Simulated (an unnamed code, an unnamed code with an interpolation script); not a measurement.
## G0W0 band structure of PbS (Pnma)

Aim: the G0W0 bands of PbS (Pnma) along the symmetry lines, with the gap off the mesh.

Program: the unnamed code. Level of theory: LDA, Wannier functions and G0W0, plane waves, PAW. Results are calculated unless marked as measured.

### Step 1. The starting structure

It takes space group Pnma (No. 62, orthorhombic). The conventional cell has a = 8.433 Å, b = 4.231 Å, c = 5.982 Å, α = 90.00°, β = 90.00°, γ = 90.00°. Pb has 6 S at 2.98 to 3.00 Å nearest. Nearest to S lie 6 Pb at 2.98 to 3.00 Å. Farther neighbours and most contacts between anions are not listed.

The cell and positions are those that the Materials Project relaxed with its own functionals (PBE, PBE+U or r2SCAN), kept fixed. Spin-orbit coupling is left out unless a step names it. The default PAW set here is soft_2. Its files were made with PBE.

### Step 2. LDA bands

Levels along a band path, at the cheap level, show where the edges lie and whether the meshes to come will hold them.

This step: DFT, LDA, plane waves, PAW.

Contents of input.yaml:

```yaml
crystal:
  lattice:
    - [8.43319393, 0.0, 0.0]
    - [0.0, 4.23050716, 0.0]
    - [0.0, 0.0, 5.9824948]
  atoms:
    - { symbol: Pb, position: [0.12376494, 0.75, 0.75008876] }
    - { symbol: Pb, position: [0.62376494, 0.75, 0.74991124] }
    - { symbol: Pb, position: [0.87623506, 0.25, 0.24991124] }
    - { symbol: Pb, position: [0.37623506, 0.25, 0.25008876] }
    - { symbol: S, position: [0.87475634, 0.25, 0.75094903] }
    - { symbol: S, position: [0.37475634, 0.25, 0.74905097] }
    - { symbol: S, position: [0.12524366, 0.75, 0.24905097] }
    - { symbol: S, position: [0.62524366, 0.75, 0.25094903] }
kpoints:
  mp_grid: { grid: [2, 4, 4] }
  band_path:
    path:
      - [[0.0, 0.0, 0.0], [0.5, 0.0, 0.0], [0.5, 0.5, 0.0], [0.0, 0.5, 0.0], [0.0, 0.0, 0.0], [0.0, 0.0, 0.5], [0.5, 0.0, 0.5], [0.5, 0.5, 0.5], [0.0, 0.5, 0.5], [0.0, 0.0, 0.5]]
      - [[0.5, 0.0, 0.0], [0.5, 0.0, 0.5]]
      - [[0.0, 0.5, 0.0], [0.0, 0.5, 0.5]]
      - [[0.5, 0.5, 0.0], [0.5, 0.5, 0.5]]
    npoints: 10
hamiltonian:
  xc: lda
scf:
  occupations: { method: fermi_dirac, width: 0.02 }
  n_extra_bands: 113
output:
  eigenvalues: true
  fatbands: true
```

Launch:

```sh
$ dft run input.yaml --threads 16 --pin off --max-ram 64512MiB --backend cuda --events-out ev --progress --plain --runs-dir out --devices 1 --max-vram 78GiB
```

Numbers of over 12 decimals in the logs are rounded to 6 here.

The log of the run:

```text
scf.n_extra_bands = 113 over 40 filled bands (N_el = 80.0): the run solves 153 bands
GPUs: using 1 of 1 available (devices: 1).
Engine: dft, aarch64-unknown-linux-gnu
Pseudopotentials: kind: paw
Pseudopotential: Pb, paw, valence charge 14, recommended cutoff 420 eV (normal), Pb.paw
Pseudopotential: S, paw, valence charge 6, recommended cutoff 420 eV (normal), S.paw
Functional definition: SPW92
  exchange = slater_x
  correlation = pw_c
concurrent solve slots: 9 of 16 are kept, ahead of what memory takes: no pass of the eigensolver takes more rounds on 9
device memory: the entry about to start is reckoned to put 11.0 GiB on a device that reports 182.5 GiB free (of which the cap on the GPU budget leaves the run 78.0 GiB)
GPU FFT provider: cuFFT
GPU libraries: cuBLAS 13.8.1, cuFFT 12.4.0, cuSOLVER 12.3.2
GPU matrix products: emulated (plane waves: as basis.precision tells), large ones in fixed point in workspaces of 1.00 GiB
Crystal: 8 atoms, lattice volume = 213.436 Å³
Basis set: ecut = 420 eV, 4169 PW (Γ)
Bands: 153, of which v1, the nominal top of the filled ones, is band 40 counted from 1 (39 counted from 0)
Symmetry: 8 space group operations
Space group: Pnma (ITA 62), of the structure as read, at distance tolerance 6.0e-5 Å
k-points: 18 of 32
Non-local potential: Pb, projectors of the file, l = 0: 2, l = 1: 2, l = 2: 2, l = 3: 2
Non-local potential: S, projectors of the file, l = 0: 2, l = 1: 2, l = 2: 2
PAW form: soft (Blöchl's): semilocal exchange-correlation on the pseudo side does not see the compensation charge
PAW frozen core: Pb, regenerated for the run's functional, and the local potential with it (the file was generated under x = pbe(κ = 0.804, μ = 0.219515), c = pbe(β = 0.066725))
PAW frozen core: S, regenerated for the run's functional, and the local potential with it (the file was generated under x = pbe(κ = 0.804, μ = 0.219515), c = pbe(β = 0.066725))
PAW one-centre angular grid: Pb, 590 points (default); XC on 64 Gauss nodes
PAW one-centre angular grid: S, 110 points (default); XC on 64 Gauss nodes
Initial density: superposition of atomic densities (neutral atoms: chi_scale 0, normalization atom), corrected by the library's trained network
Initial wavefunctions: pseudopotential atomic-orbital guess
GPU buffer pool allocated for 72000 grid points (all kernels)
GPU transforms: local potential and band sums: pruned to the plane-wave sphere, on 60×30×40
Functional: x = slater, c = lda
SCF iter   1: F=—  HF=-49891.612638 eV  |F-HF|=—  |Δ(HF+E_count)|=         —  Δρ=5.35e-3  dr2=8.05e-2  ethr=1.77e-3  ⟨swp⟩=6.1  Hψ=14107  notcnv=0  defer=1089
preconditioner: auto → Resta (q_TF=auto, 2.317 Å⁻¹)  ε∞=1.6  [insulator: Δε(μ)=0.226 eV  Ē_g=29.185 eV  σ=0.020 eV  W_gap=0.99  n_scr=44 (ndim 8)  ℏωp=22.7 eV  f_vac=0.001  D(μ)=0.06/eV (n_scr^D=0)  ε∞_Penn≈1.6]
SCF iter   2: F=—  HF=-49891.591029 eV  |F-HF|=—  |Δ(HF+E_count)|=   2.16e-2  Δρ=2.97e-3  dr2=3.19e-2  ethr=1.01e-4  ⟨swp⟩=1.9  Hψ=3229  notcnv=0  defer=1774
SCF iter   3: F=—  HF=-49891.581889 eV  |F-HF|=—  |Δ(HF+E_count)|=   9.14e-3  Δρ=2.86e-4  dr2=1.05e-4  ethr=3.98e-5  ⟨swp⟩=2.0  Hψ=1128  notcnv=0  defer=1923
SCF iter   4: F=—  HF=-49891.581686 eV  |F-HF|=—  |Δ(HF+E_count)|=   2.02e-4  Δρ=6.27e-5  dr2=4.75e-6  ethr=1.31e-7  ⟨swp⟩=2.3  Hψ=1188  notcnv=0  defer=1923
SCF iter   5: F=—  HF=-49891.581727 eV  |F-HF|=—  |Δ(HF+E_count)|=   4.04e-5  Δρ=1.23e-5  dr2=6.14e-7  ethr=5.94e-9  ⟨swp⟩=2.6  Hψ=1528  notcnv=0  defer=1923
SCF iter   6: F=-49891.581726 eV  HF=-49891.581726 eV  |F-HF|=2.69e-10  |Δ(HF+E_count)|=   1.61e-7  Δρ=3.72e-6  dr2=1.84e-8  ethr=1.25e-10  ⟨swp⟩=16.3  Hψ=23158  notcnv=0
SCF 1 converged in 6 iterations: F = -49891.581726 eV  dr2 = 1.84e-8
[...]
device memory: the entry about to start is reckoned to put 14.6 GiB on a device that reports 182.5 GiB free (of which the cap on the GPU budget leaves the run 78.0 GiB)
NSCF: frozen V_eff on 124 k-points
SCF converged after 6 iterations
Free energy (F): -49891.581726 eV
Harris-Foulkes:  -49891.581726 eV  (|F-HF|=2.69e-10)
Internal energy: -49891.581683 eV  (E = F + TS)
E sigma→0 (E₀):  -49891.581705 eV
Entropy (-TS):   -0.000043 eV (-0.005 meV/atom)
Fermi energy:    7.896134 eV
--- Per-component energies (eV) ---
  E_band       = -264.969354
  E_kinetic    = 1573.095329
  E_local      = -4971.310173  (includes V_loc(G=0)·N_el)
  E_nonlocal   = 1534.138432
  E_hartree    = 1917.428003
  E_xc         = -1261.793095
  E_vxc        = -884.631859  (∫ρ·V_xc dr)
  E_paw        = -42675.297878  (= ΣΔE_a)
  E_vpaw       = -1351.116743  (= ΣTr[D̂ρ^β])
  E_aug_tail   = 0.000184  (compensation charges beyond the density's cutoff)
  E_ewald      = -6008.144421
  E_core_change = 0.301936  (= ΣΔE_core)
  E_smearing   = -0.000043  (= −TS)
  E_closure    = -0.000000  (closes the sum)
  Σ components = -49891.581726   (vs F -49891.581726, Δ=0.00e0)
--- Band table (eV; the first three rows and the last of 18) ---
  k-point 0: bands = [... 36 lower, 5.9971, 6.0118, 6.9654, 6.9903, 9.0950, 9.1032, 10.1071, 10.1101, ... 109 higher]
  k-point 1: bands = [... 36 lower, 6.0690, 6.4948, 7.1833, 7.2084, 8.6618, 8.6634, 9.8721, 9.8748, ... 109 higher]
  k-point 2: bands = [... 36 lower, 6.1346, 6.1346, 7.7368, 7.7368, 8.0414, 8.0414, 9.6530, 9.6530, ... 109 higher]
  k-point 17: bands = [... 36 lower, 6.8301, 6.8301, 6.8301, 6.8301, 9.2314, 9.2314, 9.2314, 9.2314, ... 109 higher]
```

Wall time 6.2 s (1 × NVIDIA GB200 (shared by 2 runs) with 16 threads of Arm Neoverse V2, shared host); peak memory 1.2 GiB; 58 s of CPU time.

In the SCF lines HF is the Harris–Foulkes energy and dr2 the Hartree energy of the density residual, in eV; the loop may stop once dr2 is under the threshold and the program's other checks hold. Hψ counts applications of the Hamiltonian.

Numbers from this step:

| Quantity | Value |
| --- | --- |
| filled bands | 40 |
| gap | 0.2915 eV |
| valence top at | T |
| conduction bottom at | Z |
| least direct gap | 0.3046 eV |

The gap is indirect, with the least direct gap 0.013 eV higher.

### Step 3. Wannier functions (Pb:6p S:3p) on 4×8×8

Localised functions give a small Hamiltonian that interpolates between mesh points at no cost.

This step: maximally localised Wannier functions, LDA, plane waves, PAW.

input.yaml, the sections that differ from step 2:

```yaml
kpoints:
  mp_grid: { grid: [2, 4, 4] }
scf:
  occupations: { method: fixed }
  n_extra_bands: 113
output:
  wannier:
    kmesh: [4, 8, 8]
    projections: [{ species: Pb, l: p, shell: 6 }, { species: S, l: p, shell: 3 }]
    minimise: true
    write_hr: true
    seedname: w
    conv_tol: 1.0e-06
    max_iter: 20000
    stability_check: false
    disentanglement:
      window: [2.58, 14.26]
      frozen_window: [2.58, 10.94]
      conv_tol: 1.0e-08
# crystal, hamiltonian: as in step 2
```

The log of the run:

```text
[...]
GPUs: using 1 of 1 available (devices: 1).
[...]
Crystal: 8 atoms, lattice volume = 213.436 Å³
Basis set: ecut = 420 eV, 4169 PW (Γ)
Bands: 153, of which v1, the nominal top of the filled ones, is band 40 counted from 1 (39 counted from 0)
Symmetry: 8 space group operations
[...]
k-points: 18 of 32
[...]
SCF iter   1: F=—  HF=-49891.613130 eV  |F-HF|=—  |Δ(HF+E_count)|=         —  Δρ=5.52e-3  dr2=8.92e-2  ethr=1.77e-3  ⟨swp⟩=4.7  Hψ=9318  notcnv=0  defer=1965
[...]
SCF iter   6: F=-49891.581721 eV  HF=-49891.581721 eV  |F-HF|=5.56e-9  |Δ(HF+E_count)|=   7.85e-8  Δρ=2.34e-6  dr2=8.45e-9  ethr=1.25e-10  ⟨swp⟩=17.9  Hψ=27377  notcnv=0
SCF 1 converged in 6 iterations: F = -49891.581721 eV  dr2 = 8.45e-9
[...]
NSCF: frozen V_eff on 18 k-points
the band table was solved once the SCF had ended and its energy, with any forces and stress, was formed, with the checks that follow a solve (10275 applications of the Hamiltonian). They found nothing against the state; the energy, forces and stress were not computed again (output.eigenvalues in the input reference)
[...]
the Wannier pass solved 79 of the 256 points of its mesh, and has the states at the others by symmetry: states obtained by the crystal's operations at points that were solved too leave a residual of 4.18e-13 eV (read by the count's bands and the next), within 1.11e-5 eV
SCF converged after 6 iterations
Free energy (F): -49891.581721 eV
[...]
k-point 2: bands = [... 36 lower, 6.1346, 6.1346, 7.7368, 7.7368, 8.0414, 8.0414, 9.6530, 9.6530, ... 19 higher]
  k-point 17: bands = [... 36 lower, 6.8301, 6.8301, 6.8301, 6.8301, 9.2315, 9.2315, 9.2315, 9.2315, ... 19 higher]
Wannier search: line search 1 of at most 20000: gauge-dependent spread (as the search counts it) 2.6038276 Å², largest recent change 8.5e-2 Å² against conv_tol 1.0e-6 Å², 0 stops escaped
WARN: <dir> 1704 periodic images of 1360 elements of H(R) lie 4.88e-4 to 1.95e-3 Å beyond their element's nearest image, near the 9.77e-4 Å window within which an element is shared among its images; whether they share it moves the interpolated H(k) by 1.2e-3 eV (Frobenius norm, root mean square over the Brillouin zone); at the model's own mesh points H(k) does not change
```

It took 11 s on 1 × NVIDIA GB200 (shared by 2 runs) with 16 threads; peak memory 1.6 GiB.

Numbers from this step:

```yaml
gauge_invariant_spread: 72.92 Å²
diagonal_spread: 4.36e-4 Å²
off_diagonal_spread: 2.447 Å²
total_spread: 75.37 Å²
least_projectability: 0.4197
localisation_steps: 35
disentanglement_steps: 47
r_m_s_interpolation_error: 0.001268 eV
r_m_s_error_near_the_gap: 0.001624 eV
```

Near the gap the model misses directly solved bands by 1.6 meV r.m.s. and by 17 meV at most in the window tested. This tests the starting bands, not the corrections carried with them.

Wannier functions, by row:

| function | x (Å) | y (Å) | z (Å) | spread (Å²) | nearest atom | distance (Å) |
| --- | --- | --- | --- | --- | --- | --- |
| 1 | 1.04 | 3.173 | 4.482 | 4.063 | Pb1 | 0.006 |
| 2 | 1.043 | 3.173 | 4.488 | 4.053 | Pb1 | 0.001 |
| 3 | 1.047 | 3.173 | 4.488 | 4.049 | Pb1 | 0.003 |
| 4 | 5.256 | 3.173 | 4.491 | 4.063 | Pb2 | 0.006 |
| 5 | 5.259 | 3.173 | 4.486 | 4.053 | Pb2 | 0.001 |
| 6 | 5.263 | 3.173 | 4.486 | 4.049 | Pb2 | 0.003 |
| 7 | 7.393 | 1.058 | 1.5 | 4.063 | Pb3 | 0.006 |
| 8 | 7.39 | 1.058 | 1.494 | 4.053 | Pb3 | 0.001 |
| 9 | 7.387 | 1.058 | 1.495 | 4.049 | Pb3 | 0.003 |
| 10 | 3.177 | 1.058 | 1.491 | 4.063 | Pb4 | 0.006 |
| 11 | 3.174 | 1.058 | 1.497 | 4.053 | Pb4 | 0.001 |
| 12 | 3.17 | 1.058 | 1.497 | 4.049 | Pb4 | 0.003 |
| 13 | 7.378 | 1.058 | 4.494 | 2.226 | S5 | 0.002 |
| 14 | 7.378 | 1.058 | 4.493 | 2.224 | S5 | 0.001 |
| 15 | 7.379 | 1.058 | 4.493 | 2.227 | S5 | 0.002 |
| 16 | 3.161 | 1.058 | 4.48 | 2.226 | S6 | 0.002 |
| 17 | 3.161 | 1.058 | 4.481 | 2.224 | S6 | 0.001 |
| 18 | 3.162 | 1.058 | 4.481 | 2.227 | S6 | 0.002 |
| 19 | 1.055 | 3.173 | 1.489 | 2.226 | S7 | 0.002 |
| 20 | 1.055 | 3.173 | 1.49 | 2.224 | S7 | 0.001 |
| 21 | 1.055 | 3.173 | 1.49 | 2.227 | S7 | 0.002 |
| 22 | 5.272 | 3.173 | 1.503 | 2.226 | S8 | 0.002 |
| 23 | 5.272 | 3.173 | 1.501 | 2.224 | S8 | 0.001 |
| 24 | 5.271 | 3.173 | 1.501 | 2.227 | S8 | 0.002 |

Frozen up to 3.19 eV; above it the model need not follow the bands. The electronic bands at the labelled points (eV, zero at the valence-band top):

```csv
point,band 37,band 38,band 39,band 40,band 41,band 42,band 43,band 44
Γ,-1.75,-1.74,-0.78,-0.76,1.35,1.35,2.36,2.36
halfway,-1.73,-1.60,-1.55,-0.54,1.38,2.23,2.43,3.01
X,-1.71,-1.71,-1.13,-1.13,2.56,2.56,3.24,3.24
halfway,-1.64,-1.64,-0.92,-0.92,2.10,2.10,2.35,2.35
S,-2.09,-2.09,-2.09,-2.09,3.34,3.34,3.34,3.34
halfway,-2.56,-2.56,-1.07,-1.07,1.87,1.87,3.23,3.23
Y,-1.73,-1.73,-0.75,-0.75,1.38,1.38,2.39,2.39
halfway,-2.11,-2.09,-1.69,-1.13,2.59,3.24,3.29,3.29
Γ,-1.75,-1.74,-0.78,-0.76,1.35,1.35,2.36,2.36
halfway,-1.68,-1.26,-0.57,-0.54,0.91,0.91,2.12,2.12
Z,-1.62,-1.62,-0.01,-0.01,0.29,0.29,1.90,1.90
halfway,-1.49,-1.49,-0.47,-0.47,0.80,0.80,2.13,2.13
U,-1.06,-1.06,-1.04,-1.04,1.52,1.52,1.55,1.55
halfway,-0.78,-0.78,-0.77,-0.77,1.36,1.36,1.37,1.37
R,-0.92,-0.92,-0.92,-0.92,1.48,1.48,1.48,1.48
halfway,-0.94,-0.94,-0.61,-0.61,0.88,0.88,1.90,1.90
T,-0.93,-0.93,0.00,0.00,0.31,0.31,1.91,1.91
halfway,-1.05,-1.05,-0.92,-0.92,1.48,1.48,1.54,1.54
Z,-1.62,-1.62,-0.01,-0.01,0.29,0.29,1.90,1.90
jump to X,-1.71,-1.71,-1.13,-1.13,2.56,2.56,3.24,3.24
halfway,-1.84,-1.84,-1.12,-1.12,2.26,2.26,2.77,2.77
U,-1.06,-1.06,-1.04,-1.04,1.52,1.52,1.55,1.55
jump to Y,-1.73,-1.73,-0.75,-0.75,1.38,1.38,2.39,2.39
halfway,-1.67,-1.67,-0.54,-0.54,0.94,0.94,2.15,2.15
T,-0.93,-0.93,0.00,0.00,0.31,0.31,1.91,1.91
jump to S,-2.09,-2.09,-2.09,-2.09,3.34,3.34,3.34,3.34
```

The same for Kohn-Sham, solved directly:

```csv
point,band 37,band 38,band 39,band 40,band 41,band 42,band 43,band 44
Γ,-1.75,-1.74,-0.78,-0.76,1.34,1.35,2.36,2.36
X,-1.71,-1.71,-1.13,-1.13,2.56,2.56,3.24,3.24
S,-2.09,-2.09,-2.09,-2.09,3.34,3.34,3.34,3.34
Y,-1.73,-1.73,-0.75,-0.75,1.38,1.38,2.39,2.39
Γ,-1.75,-1.74,-0.78,-0.76,1.34,1.35,2.36,2.36
Z,-1.62,-1.62,-0.01,-0.01,0.29,0.29,1.90,1.90
U,-1.06,-1.06,-1.04,-1.04,1.52,1.52,1.55,1.55
R,-0.92,-0.92,-0.92,-0.92,1.48,1.48,1.48,1.48
T,-0.93,-0.93,0.00,0.00,0.31,0.31,1.91,1.91
Z,-1.62,-1.62,-0.01,-0.01,0.29,0.29,1.90,1.90
X,-1.71,-1.71,-1.13,-1.13,2.56,2.56,3.24,3.24
U,-1.06,-1.06,-1.04,-1.04,1.52,1.52,1.55,1.55
Y,-1.73,-1.73,-0.75,-0.75,1.38,1.38,2.39,2.39
T,-0.93,-0.93,0.00,0.00,0.31,0.31,1.91,1.91
```

### Step 4. G0W0 at every point of the mesh: 2×4×4 mesh, 1474 empty bands, screening to 210 eV

G0W0 replaces the xc potential by the self-energy, built once from these orbitals. Only a window of levels is corrected, while the sums run over the empty bands that the input names.

This step: G0W0 on LDA, plane waves, PAW.

input.yaml, the sections that differ from step 3:

```yaml
scf:
  occupations: { method: fixed }
gw:
  n_empty_bands: 1474
  ecut_chi: 210.0
  qp_bands: [v12, c8]
  screening: { model: contour_deformation }
# crystal, kpoints, hamiltonian: as in step 3
# output: removed
```

The log of the run:

```text
GPUs: using 1 of 1 available (devices: 1).
[...]
Crystal: 8 atoms, lattice volume = 213.436 Å³
Basis set: ecut = 420 eV, 4169 PW (Γ)
Bands: 48, of which v1, the nominal top of the filled ones, is band 40 counted from 1 (39 counted from 0)
Symmetry: 8 space group operations
[...]
k-points: 18 of 32
[...]
SCF iter   1: F=—  HF=-49891.610253 eV  |F-HF|=—  |Δ(HF+E_count)|=         —  Δρ=5.64e-3  dr2=9.29e-2  ethr=1.77e-3  ⟨swp⟩=5.0  Hψ=3238  notcnv=0  defer=89
[...]
SCF iter   6: F=-49891.581721 eV  HF=-49891.581721 eV  |F-HF|=1.43e-9  |Δ(HF+E_count)|=   3.71e-7  Δρ=3.56e-6  dr2=2.92e-8  ethr=1.25e-10  ⟨swp⟩=11.1  Hψ=3675  notcnv=0
SCF 1 converged in 6 iterations: F = -49891.581721 eV  dr2 = 2.92e-8
[...]
G₀W₀ screening: q 1/18
[... further progress lines ...]
SCF converged after 6 iterations
Free energy (F): -49891.581721 eV
[...]
Internal energy: -49891.581721 eV  (E = F + TS)
E sigma→0 (E₀):  -49891.581721 eV
Fermi energy:    7.749998 eV
[...]
15    32      4.0196   -16.0227     2.7016   -13.0354  0.6598     3.7179     3.7339  root
    15    33      4.3431   -16.3950     2.8417   -13.2521  0.6566     4.0172     4.0419  root
    15    34      4.3431   -16.3950     2.8417   -13.2521  0.6566     4.0172     4.0419  root
    15    35      4.3431   -16.3950     2.8417   -13.2521  0.6566     4.0172     4.0419  root
    15    36      4.3431   -16.3950     2.8417   -13.2521  0.6566     4.0172     4.0419  root
    15    37      5.6588   -16.7966     1.9352   -14.5363  0.6853     5.3131     5.3337  root
    15    38      5.6588   -16.7966     1.9352   -14.5363  0.6853     5.3131     5.3337  root
    15    39      5.6588   -16.7966     1.9352   -14.5363  0.6853     5.3131     5.3337  root
    15    40      5.6588   -16.7966     1.9352   -14.5363  0.6853     5.3131     5.3337  root
    15    41     11.0885    -9.1574    -4.4433   -13.7870  0.7068    11.2796    11.2747  root
    15    42     11.0885    -9.1574    -4.4433   -13.7870  0.7068    11.2796    11.2747  root
    15    43     11.0885    -9.1574    -4.4433   -13.7870  0.7068    11.2796    11.2747  root
    15    44     11.0885    -9.1574    -4.4433   -13.7870  0.7068    11.2796    11.2747  root
    15    45     11.8535    -7.0263    -4.5866   -11.7267  0.7187    11.9686    11.9673  root
[...]
17    33      4.8730   -16.3279     2.3137   -13.7027  0.6700     4.5428     4.5616  root ?
    17    34      4.8730   -16.3279     2.3137   -13.7027  0.6700     4.5428     4.5616  root ?
    17    35      4.8730   -16.3279     2.3137   -13.7027  0.6700     4.5428     4.5616  root ?
    17    36      4.8730   -16.3279     2.3137   -13.7027  0.6700     4.5428     4.5616  root ?
[...]
17    44      9.2315    -8.4077    -3.8184   -12.4057  0.7381     9.4154     9.4111  root
    17    45     11.1073    -9.2969    -4.3669   -13.8547  0.7078    11.3032    11.2982  root
    17    46     11.1073    -9.2969    -4.3669   -13.8547  0.7078    11.3032    11.2982  root
    17    47     11.1073    -9.2969    -4.3669   -13.8547  0.7078    11.3032    11.2982  root
    17    48     11.1073    -9.2969    -4.3669   -13.8547  0.7078    11.3032    11.2982  root
```

It took 3.3 min on 1 × NVIDIA GB200 (shared by 2 runs) with 16 threads; peak memory 5.6 GiB; 8.7 min of CPU time.

This step gave:

```
bands summed                                 : 1514
RPA ε∞ on this mesh (eigenvalues)            : 61.17, 62.15, 62.77
plane waves in the screening matrix          : 1445
q-points in the mesh                         : 32
G0W0 gap on the mesh                         : 0.7108 eV
k of the valence top                         : 0, -0.5, -0.5
k of the conduction bottom                   : 0, 0, -0.5
starting gap on the mesh                     : 0.2914 eV
Z at the valence top                         : 0.7147
Z at the conduction bottom                   : 0.7453
least direct G0W0 gap on the computed points : 0.7244 eV
```

The gap on the mesh goes from 0.29 eV to 0.71 eV, a correction of +0.42 eV. Between the two edge states, bare exchange in place of the xc potential would open the gap by 4.61 eV, and correlation takes back 4.19 eV.

[end of part 1 of 2]

[Paths, hosts, dates, memory and timing lines, banners, echoed tables and standing remarks are left out of the program output.]

[Logs are printed without paths, hosts, clocks, repeated set-up lines and the standing remarks that a program may print on its own settings, such as how far it seeks lower states.]

[Runs of the session that timed out or met a known fault of the program may be left out.]

[Hosts, paths, dates, database ids (printed as entryN), source tags and the programs' standing remarks are cut or masked in the printed files.]
